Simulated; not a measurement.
# Sc_Si (0) in a 108-atom cell of SiC (P6_3mc), part 2 of 2

One charge state (0) of a substitutional impurity in SiC (P6_3mc), run in a cell of 108 host atoms with 1 Si taken out and 1 Sc put in.

Plane-wave PAW DFT, r2SCAN; relaxation and single points of a defect supercell.

So far: The starting structure; Geometry, r2SCAN.

**3. Single point on the relaxed structure**

Level of this step: plane-wave PAW DFT, r2SCAN; single point of a neutral defect supercell on the structure relaxed with r2SCAN; PAW set soft_1.

The relaxed structure is kept and the sampling changed to a 2×2×2 shifted mesh. This run also reports how far each state near the gap is spread, and the spin density at the nuclei.

The sampling is now a 2×2×2 shifted mesh.

File q0_M1.point/input.yaml:

```yaml
crystal:
  checkpoint: "../q0_M1.relax.run"
  host: checkpoint
basis:
  ecutwfc: 500
  xc_grid: 2
hamiltonian:
  xc: r2scan
  pseudopotentials: { kind: paw, paw: { folder: soft_1 } }
kpoints:
  mp_grid: { grid: [2, 2, 2], shift: [0.5, 0.5, 0.5] }
magnetization:
  spin_polarized: true
  initial_magnetization: 1
  spin_locking: { lock_magnetization: hard }
scf:
  occupations: { method: fermi_dirac, width: 0.01 }
  max_iter: 60
output:
  forces: true
  eigenvalues: true
  charged_corrections:
    epsilon: [7.09, 7.09, 7.35]
    static_epsilon: [10.43, 10.43, 10.95]
    defect_position: [0.666667, 0.666667, 0.499722]
  eigenstates: { localisation: true }
  populations: true
  efg: {}
checkpoint:
  read: "../q0_M1.relax.run"
  write: "../q0_M1.point.run"
  compress: false
  write_wavefunctions: false
  write_every: 100000
```

On the command line:

```console
dft run input.yaml --threads 4 --pin off --max-ram 15073MiB --backend cpu --events-out ev --progress --plain --runs-dir out
```

Numbers of over 12 decimals in the logs are rounded to 6 here.

The log of the run:

```text
[...]
crystal.checkpoint: the structure is that of <dir>, a `relax` run, at its step 11: its result, under r2scan at a charge of 0 e; 108 atoms read, 0 with a starting moment; crystal.structure_sha256 for this input is
[...]
Crystal: 108 atoms, lattice volume = 1116.095 Å³
Basis set: ecut = 500 eV, 28399 PW (Γ), exchange–correlation on 144×144×240 points (8 copies of the dense FFT grid, shifted against one another)
Bands: 328, of which v1, the nominal top of the filled ones, is band 220 counted from 1 (219 counted from 0)
Symmetry: 1 space group operations
[...]
k-points: 4 of 8 (time reversal used)
[...]
Stability of the state it starts from, as read at its close in the collinear treatment: not read, because the mixer in use, unlike msr1, does not test its closes by its own steps (another_mixer); its run was given moments
Starting moments: Σ|m| = 1 μB on 108 of 108 sites; this step starts from the density that it was given
[...]
SCF iter  11: F=-49630.445443 eV  HF=-49630.445443 eV  |F-HF|=3.03e-9  |Δ(HF+E_count)|=   1.21e-8  Δρ=5.56e-7 (↑5.25e-7 ↓5.56e-7)  dr2=8.89e-9  dr2_τ=6.25e-11  dr2_m=1.77e-10  M=1.000 μB ∫|m|=1.173 μB  ethr=8.20e-12  ⟨swp⟩=3.0  Hψ=5680  notcnv=0
SCF 1 converged in 11 iterations: F = -49630.445443 eV  dr2 = 8.89e-9
[...]
this state was not tested for a lower state beside it, because the mixer in use, unlike msr1, does not test its closes by its own steps (another_mixer; see scf.mixing.algorithm and scf.lower_state_search)
SCF converged after 11 iterations
Magnetization: 1.0000 μB (220.0000 up, 219.0000 down)
Absolute magnetization: 1.1754 μB (∫|ρ↑−ρ↓|, with the PAW one-centre terms)
[...]
Per-site moments (μB) at R_I (Å): [(-7.292827994821841e-6, 0.775919), (5.055216689677111e-5, 0.776825), (-0.000106649, 0.777313), [... 105 left out ...]
Free energy (F): -49630.445443 eV
[...]
Internal energy: -49630.445443 eV  (E = F + TS)
E sigma→0 (E₀):  -49630.445443 eV
Entropy (-TS):   -0.000000 eV (-0.000 meV/atom)
Fermi energy:    9.715429 (↑ 10.760767, ↓ 9.715427) eV
[...]
--- Forces (eV/Å), atoms counted from 1 ---
  atom   1  Si     0.03824763    -0.02282789     0.03056723
  atom   2  Si    -0.04210919     0.02391313     0.04365275
  [... 2 atoms left out ...]
  atom   5  Si    -0.02320483    -0.04345847     0.00163077
  [... 23 atoms left out ...]
  atom  29  Si     0.12406181     0.00852127     0.01810906
  [... 21 atoms left out ...]
  atom  51  Si     0.02232676    -0.05768044     0.05314317
  [... 1 atom left out ...]
  atom  53  Si     0.03522122     0.04804455     0.00074465
  [... 5 atoms left out ...]
  atom  59  C     -0.13297239     0.04682749    -0.04798310
  [... 11 atoms left out ...]
  atom  71  C     -0.14165323     0.08359242     0.02463065
  [... 17 atoms left out ...]
  atom  89  Si     0.04538801    -0.09391992     0.01735874
  [... 11 atoms left out ...]
  atom 101  Sc     0.25434582    -0.12789262     0.13406660
  [... 2 atoms left out ...]
  atom 104  C      0.06958645    -0.05880894    -0.16646155
  [... 2 atoms left out ...]
  atom 107  C     -0.12613462     0.08193403    -0.05537074
  [... 1 atom left out ...]
  max |Σ_I F_I| component: 5.00e-2 eV/Å
--- PAW observables at the nuclei: V_zz in 10²¹ V/m², potentials from the cell's mean, atoms counted from 1 ---
  [... 8 lines on atoms farther from the defect left out ...]
  atom   5  Si V_zz =    +1.069201   η = 0.3995   by run symmetry: allowed
            electrostatic potential = -1361.673020 V   contact ρ = 12850.575532 e/Å³   contact ρ_s (e/Å³): all electrons -0.017073, valence -0.015782
  [... 46 lines on atoms farther from the defect left out ...]
  atom  29  Si V_zz =    -1.406064   η = 0.3325   by run symmetry: allowed
[...]
atom  51  Si V_zz =    -0.897612   η = 0.7735   by run symmetry: allowed
[...]
atom  53  Si V_zz =    +1.068584   η = 0.3815   by run symmetry: allowed
[...]
atom  59  C  V_zz =    -1.607430   η = 0.0596   by run symmetry: allowed
[...]
atom  71  C  V_zz =    +1.935326   η = 0.0456   by run symmetry: allowed
[...]
atom  89  Si V_zz =    -1.387926   η = 0.3114   by run symmetry: allowed
[...]
atom 101  Sc V_zz =    +1.996885   η = 0.9308   by run symmetry: allowed
[...]
atom 104  C  V_zz =    -1.866093   η = 0.0843   by run symmetry: allowed
[...]
atom 107  C  V_zz =    -1.600193   η = 0.0609   by run symmetry: allowed
[...]
--- Band table (eV; the first three rows and the last of 8) ---
[...]
[... further k-points left out ...]
--- Löwdin populations: 108 sites ---
  site symbol       q [e]    m [muB]
     0     Si      2.9317    -0.0002
     1     Si      2.9354     0.0001
  [... 2 atoms left out ...]
     4     Si      2.9512    -0.0012
  [... 23 atoms left out ...]
    28     Si      2.9437     0.0007
  [... 21 atoms left out ...]
    50     Si      2.9488    -0.0020
  [... 1 atom left out ...]
    52     Si      2.9513    -0.0012
  [... 5 atoms left out ...]
    58      C      5.0028     0.0516
  [... 11 atoms left out ...]
    70      C      4.8490     0.5184
  [... 17 atoms left out ...]
    88     Si      2.9437     0.0006
  [... 11 atoms left out ...]
   100     Sc     10.0275     0.1316
  [... 2 atoms left out ...]
   103      C      5.0146     0.0165
  [... 2 atoms left out ...]
   106      C      5.0033     0.0515
  [... 1 atom left out ...]
  spilling = 0.010012 (of n_electrons = 439.000000)
```

The job ended after 8.6 min (4 threads of Arm Neoverse V1, shared host; peak memory 9.3 GiB).

Reading the cycles: dr2 is the Hartree energy of the density residual (eV), the measure of convergence; HF is the Harris–Foulkes estimate of the energy, which meets the free energy F at convergence.

Under r2SCAN at a 2×2×2 shifted mesh the largest force component on this structure is 0.25 eV/Å, so it isn't at rest in these settings.

States next to the filling edge at the first k-point, on the run's own zero (eigenstates.tsv). The participation number counts the atoms that a state is spread over, of 108; bands count from 0.

```
spin  band  energy (eV)  occupation  participation  largest share on  share
down   213        8.894        1.00           72.1               C56   0.03
down   214        9.000        1.00           66.8              C104   0.04
down   215        9.034        1.00           67.8               C59   0.04
down   216        9.120        1.00           50.4              C104   0.08
down   217        9.198        1.00           40.3              C107   0.11
down   218        9.438        1.00           14.3              C104   0.18
down   219        9.978        0.00            6.1               C71   0.36
down   220       12.220        0.00           69.2             Sc101   0.06
down   221       12.295        0.00           94.3             Sc101   0.04
down   222       12.557        0.00           82.0             Sc101   0.04
down   223       12.579        0.00           82.8             Sc101   0.05
  up   214        8.932        1.00           61.8               C58   0.03
  up   215        8.992        1.00           65.1              C107   0.04
  up   216        9.089        1.00           56.1              C104   0.05
  up   217        9.160        1.00           46.1              C107   0.10
  up   218        9.239        1.00           18.7               C59   0.14
  up   219        9.378        1.00           15.0              C104   0.20
  up   220       12.201        0.00           64.0             Sc101   0.07
  up   221       12.283        0.00           92.0             Sc101   0.04
  up   222       12.548        0.00           79.6             Sc101   0.04
  up   223       12.565        0.00           78.3             Sc101   0.06
  up   224       12.752        0.00           75.5             Sc101   0.07
```

Under r2SCAN at the first k-point of a 2×2×2 shifted mesh, the highest filled state is spin down, spread over 14 of 108 atoms, and the lowest empty one, 0.54 eV above it, is spin down, spread over 6 of 108 atoms.

Valence electrons by atom (Löwdin), nearest atoms first, with the excess over far atoms of the same element, which can also hold differences between inequivalent host sites (the log counts sites from 0):

```
 atom  distance from the centre (Å)  electrons  excess
Sc101                          0.12     10.028       -
  C59                          2.05      5.003   0.025
 C107                          2.06      5.003   0.025
 C104                          2.08      5.015   0.036
  C71                          2.24      4.849  -0.129
 Si89                          3.06      2.944   0.003
 Si29                          3.07      2.944   0.003
 Si53                          3.08      2.951   0.011
```

The largest moments in the atoms' spheres: C71 0.31, Sc101 0.08, C35 0.06, C47 0.06, C69 0.03, C59 0.03 μB.

Contact couplings A = (2/3) μ0 ge μB gN μN ρs / (2S h), for each element's most abundant magnetic isotope:

```
 atom  isotope  distance from the centre (Å)  contact spin density (e/Å³)  A (MHz)
Sc101     45Sc                          0.12                        0.570     91.8
  C71      13C                          2.24                        0.445     74.1
 Si77     29Si                          3.15                       -0.199     26.2
 Si65     29Si                          3.14                       -0.199     26.2
 Si63     29Si                          3.16                       -0.182     24.0
  C35      13C                          4.73                       0.0743     12.4
  C47      13C                          4.72                       0.0739     12.3
  C69      13C                          4.80                       0.0499      8.3
 Si41     29Si                          5.32                      -0.0604      8.0
 Si27     29Si                          5.34                      -0.0408      5.4
```

From the caveats of place-levels on the r2SCAN run of this state at a 2×2×2 shifted mesh, each cut to its opening words:

- charge 0 (1 μB): flagged: stability check not made

**4. Summary of results**

| Quantity | Value |
| --- | --- |
| charge | 0 |
| total moment | 1.00 μB, locked in the input |
| energy gained in the first finished relaxation of this state as set up | 5.51 eV, from the randomly displaced start |
| largest displacement from the ideal sites | 0.35 Å |
| neighbours of Sc101 | C 2.09, C 2.11, C 2.11, C 2.12, Si 3.05, Si 3.05, Si 3.06, Si 3.09, Si 3.09, Si 3.09 Å |
| move of Sc101 off its site | 0.11 Å |
| highest filled state at the first k-point | spin down, spread over 14 of 108 atoms |
| lowest empty state at the first k-point | 0.54 eV above it, spin down, spread over 6 of 108 atoms |
| largest moment in an atom's sphere | 0.31 μB on C71 |

In words: At charge 0 the cell relaxes by 5.51 eV from its start (a figure that depends in part on that start) in its first finished relaxation; after the last one (r2SCAN) atoms stand up to 0.35 Å from the ideal sites; at the first k-point the highest filled state is spread over 14 of 108 atoms and the lowest empty one lies 0.54 eV above it. place-levels (r2SCAN) holds charge 0 at 1 μB, and puts (+1/0) at -0.11 eV (with band filling) and (0/−1) at 0.36 eV above the valence top, with a gap of 2.37 eV. The energy fell by 5.506 eV from the randomly displaced start; against the sites as typed, C71 ends farthest off, by 0.35 Å, once the mean shift is taken out. Limits: r2SCAN makes the gap too small and tends to spread out bound carriers; force components of up to 0.25 eV/Å remain in a run at the final settings.

[Logs are printed without paths, hosts, clocks, repeated set-up lines and the standing remarks that a program may print on its own settings, such as how far it seeks lower states.]

[Hosts, paths, dates, database ids (printed as entryN), source tags and the programs' standing remarks are cut or masked in the printed files.]

[A defect's name tells the site on which it was built; relaxed atoms can leave that site.]

[For some hosts the program warned that the k-mesh of the response run may be too coarse for force constants and the static dielectric constant; such warnings are not shown here.]
